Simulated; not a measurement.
# Bands by layer and vacuum level of the (110) face of bcc V (8-atom slab), part 3 of 3

How far below the vacuum do the levels of the (110) face of bcc V (8-atom slab) lie, and where along the normal do they sit?

DFT, PBEsol, plane-wave PAW, default files, scalar-relativistic.

So far. Step 2 (The crystal that the slab is cut from): At this lattice the functional leaves a pressure of -11.4 GPa, which narrows the bands against the functional's own equilibrium. The starting moments died away, so the state found is non-magnetic. Step 3 (Relaxation): Moves this large partly reflect the lattice, which isn't this functional's own: the parent crystal stands at -11.4 GPa.

### 4. Bands by layer (continued)

This run's widths, added to any smearing of the DOS itself: Gaussian 0.2 eV, Lorentzian 0.05 eV plus 0.05 an eV of depth. Table of intensity by binding energy, zero at the Fermi level; values in % of the maximum within 13 eV:

```tsv
binding energy (eV)	21.2 eV	150 eV	1486.7 eV	5414.7 eV
-1.0	0.912	0.889	0.973	1.02
-0.5	1.98	1.93	2.05	1.98
0.0	44.9	43.6	45.9	41.1
0.5	98.4	98.4	96.9	81.6
1.0	95.0	91.1	87.8	49.2
1.5	57.6	56.1	53.1	31.8
2.0	49.7	48.1	52.3	52.6
2.5	56.2	54.4	68.0	95.2
3.0	32.8	31.3	50.9	99.8
3.5	10.5	10.1	27.6	77.6
4.0	3.70	3.71	17.2	57.8
4.5	1.85	1.92	12.9	46.4
5.0	1.05	1.11	9.62	35.6
5.5	0.659	0.711	7.20	27.2
6.0	0.428	0.458	4.78	18.2
6.5	0.275	0.282	2.11	7.79
7.0	0.193	0.191	0.713	2.29
7.5	0.153	0.150	0.418	1.21
8.0	0.126	0.123	0.298	0.807
```

Maxima picked by a test of local sharpness, so broad peaks and shoulders can be missing; peaks within 0.45 eV of a curve's cut are left out. Valence peaks, by row:

```tsv
photon energy (eV)	binding energy (eV)	height (% of the maximum within 13 eV)	main shell	its share (%)
21.2	2.35	59.73	V 3d	99.15
21.2	1.05	95.38	V 3d	99.76
21.2	0.4	100	V 3d	99.44
150	2.35	57.82	V 3d	98.72
150	1.05	91.21	V 3d	99.68
150	0.45	100	V 3d	99.23
1487	2.4	69.52	V 3d	72.4
1487	1.05	87.89	V 3d	93.36
1487	0.4	100	V 3d	83.26
5415	2.95	100	V 4s	89.1
5415	0.35	89.23	V 4s	65.06
```

The planar mean, electrostatic potential oscillates, so the rows of the table below give means over windows of 2.03 Å about each position, cut where the curve ends. Its maxima inside the range that stand out by 2 % of the span (Å: eV): 8.4: -3.52, 10.4: -1.68, 12.5: -2.39, 14.5: -0.864, 16.5: -2.39, 18.6: -1.68, 20.6: -3.52. Its minima: 7.5: -12.9, 9.4: -12.6, 11.5: -12.6, 13.5: -12.6, 15.5: -12.6, 17.5: -12.6, 19.6: -12.6, 21.5: -12.9.

From the Fermi level. Table of planar mean, electrostatic potential by z; means over each step:

```tsv
z (Å)	planar mean, electrostatic potential (eV)
1.01	4.73
3.04	4.72
5.08	4.29
7.11	-7.19
9.14	-8.67
11.17	-8.07
13.20	-8.25
15.23	-7.75
17.26	-8.30
19.29	-8.13
21.32	-8.73
23.35	3.15
25.38	4.71
27.41	4.73
```

Shapes are the site's partial DOS without matrix elements, which overweights lines from ligand s bands. Table of intensity, V L-alpha by emission energy less the core level's binding energy, zero at the Fermi level; read off at these points:

```tsv
emission energy less the core level's binding energy (eV)	intensity, V L-alpha (% of the unpolarised maximum)
-8.32	0.305
-8.03	0.337
-7.83	0.361
-7.53	0.402
-7.33	0.434
-7.03	0.490
-6.72	0.560
-6.53	0.617
-6.22	0.723
-5.92	0.868
-5.72	0.995
-5.42	1.25
-5.22	1.48
-4.92	1.95
-4.62	2.68
-4.42	3.39
-4.12	5.08
-3.83	8.33
-3.62	12.3
-3.33	22.3
-3.12	31.1
-2.83	45.1
-2.52	56.5
-2.33	59.9
-2.02	58.2
-1.73	59.6
-1.52	69.2
-1.23	89.9
-1.02	97.9
-0.82	100.0
-0.72	99.8
-0.42	94.2
-0.23	80.0
-0.03	55.6
0.07	42.4
0.38	14.8
0.57	7.78
0.88	4.18
1.07	3.15
1.38	2.25
```

Window up to 0.6 eV. Shell moments, by row:

```tsv
element	shell	occupied states an atom	centre of occupied part (eV)	rms width of occupied part (eV)	centre up to the window's top (eV)	rms width up to the window's top (eV)
V	4s	0.7939	-3.1	1.557	-2.882	1.719
V	4p*	0.1751	-1.405	1.227	-1.02	1.295
V	3d	4.029	-1.394	0.9485	-1.176	1.048
```

Shapes are the site's partial DOS without matrix elements, which overweights lines from ligand s bands. Emission peaks, by row:

```tsv
line	energy (eV)	height (%)
V L-alpha	-2.25	60.11
V L-alpha	-0.8	100
```

The spectra weight each projected shell by its atomic cross section (Dirac–Hartree–Slater) and angular factor, for unpolarised light with the analyser at 60° from the beam. Broadening, on top of any smearing of the DOS itself: a Gaussian of 0.2 eV and a Lorentzian of 0.05 eV plus 0.05 times the binding energy (full widths), Fermi edge at 300 K. Each atom is damped by exp[−depth/(λ cos θ)], θ = 60° from the normal, λ from the universal curve. Curves are cut 10 eV under the photon energy, above any shell that the free atom's threshold puts out of reach, or at the lower edge of the window: 8.3 eV at 21.2 eV, 8.3 eV at 150 eV, 8.3 eV at 1486.7 eV and 8.3 eV at 5414.7 eV. A star in tables and legends marks shells that hold the states left over by the projection (2.6 % of the filled ones), a stand-in for orbitals that the files don't project on. Dipole terms alone, which is rough above 3 keV; no background, satellites or final-state effects.

Share of each shell in the spectrum's area (%), by photon energy:

```tsv
shell	21.2 eV	150 eV	1486.7 eV	5414.7 eV
V 4s	0.8	1.3	27.3	80.4
V 3d	99.0	98.6	71.3	18.1
```

Cross sections used, in Mb an electron:

```tsv
shell	21.2 eV	150 eV	1486.7 eV	5414.7 eV
V 4s	0.075	0.013	2.5e-4	1.5e-5
V 3d	2.0	0.22	1.4e-4	7.1e-7
```

Regions along c: top from 18.6 to 25.5 Å, middle from 11.6 to 17.4 Å.

States with weight above 0.08 nearest the zero at (0,½) of the zone, within the window kept, -6.5 to 0.9 eV (levels that the program groups as degenerate share a row):

```tsv
E (eV)	weight, total	weight, top	weight, middle	spin
-0.98	2.00	0.49	0.87	down
-0.98	2.00	0.49	0.87	up
-0.89	2.00	0.61	0.60	down
-0.89	2.00	0.61	0.60	up
-0.41	2.00	0.47	0.71	down
-0.41	2.00	0.47	0.71	up
0.05	2.00	0.56	0.62	down
0.05	2.00	0.56	0.62	up
0.80	2.00	0.51	0.83	down
0.80	2.00	0.51	0.83	up
```

States with weight above 0.08 nearest the zero at (½,½) of the zone, within the window kept, -6.5 to 0.9 eV (levels that the program groups as degenerate share a row):

```tsv
E (eV)	weight, total	weight, top	weight, middle	spin
-0.98	2.00	0.49	0.87	down
-0.98	2.00	0.49	0.87	up
-0.89	2.00	0.61	0.60	down
-0.89	2.00	0.61	0.60	up
-0.41	2.00	0.47	0.71	down
-0.41	2.00	0.47	0.71	up
0.05	2.00	0.56	0.62	down
0.05	2.00	0.56	0.62	up
0.80	2.00	0.51	0.83	down
0.80	2.00	0.51	0.83	up
```

The largest force component on a free atom is 0.014 eV/Å, so the atoms are at rest for these settings too. The starting moments died away, so the state found is non-magnetic. At the Fermi level the DOS is 13.05 states/eV a cell, and on the broadened curves V 3d holds 87 % of the total there.

### 5. Summary of results

```
work function                                                                : 4.73 eV
V 3d centre of the filled part above −10 eV, from the plotted curve, middle  : -1.34 eV
V 3d centre of the filled part above −10 eV, from the plotted curve, layer 1 : -1.26 eV
V 3d centre of the filled part above −10 eV, from the plotted curve, layer 3 : -1.40 eV
```

**Reading.** The Fermi level of the (110) face of bcc V (8-atom slab) lies 4.73 eV below the vacuum. Only the strongest levels a point were stored, too few to count surface states. In the main run, from 1486.7 eV towards hard X-rays the V 4s share grows by 53 points, as its cross section falls more slowly with photon energy than those of the shells it gains on. Small or evenly spaced maxima in the DOS and spectra can be ripples of the k-mesh or the slab's few quantum-well levels. The slab's own atoms span 14.0 Å, so bulk bands appear as a few quantum-well levels, and states of the two faces can mix.

Wall times of the underlying runs (PBEsol, spin-polarised, V, cutoff 420 eV), all on 4 threads of Intel Xeon at 2.50GHz (Skylake/Cascade Lake), shared host:

| run | atoms | k-mesh | wall time |
| --- | --- | --- | --- |
| SCF | 1 | 10×10×10 | 1.9 s |
| relaxation of atoms | 8 | 20×20×1 | 14 min |
| SCF, states at listed k-points, fields at the nuclei and DOS | 8 | 24×24×1 | 4 min |

[Logs are printed without paths, hosts, clocks, repeated set-up lines and the standing remarks that a program may print on its own settings, such as how far it seeks lower states.]

[Hosts, paths, dates, database ids (printed as entryN), source tags and the programs' standing remarks are cut or masked in the printed files.]

[Maps of the electrostatic potential energy from the program leave out the sawtooth potential of an applied field or a dipole correction, so their vacuum need not be flat; work functions include it.]
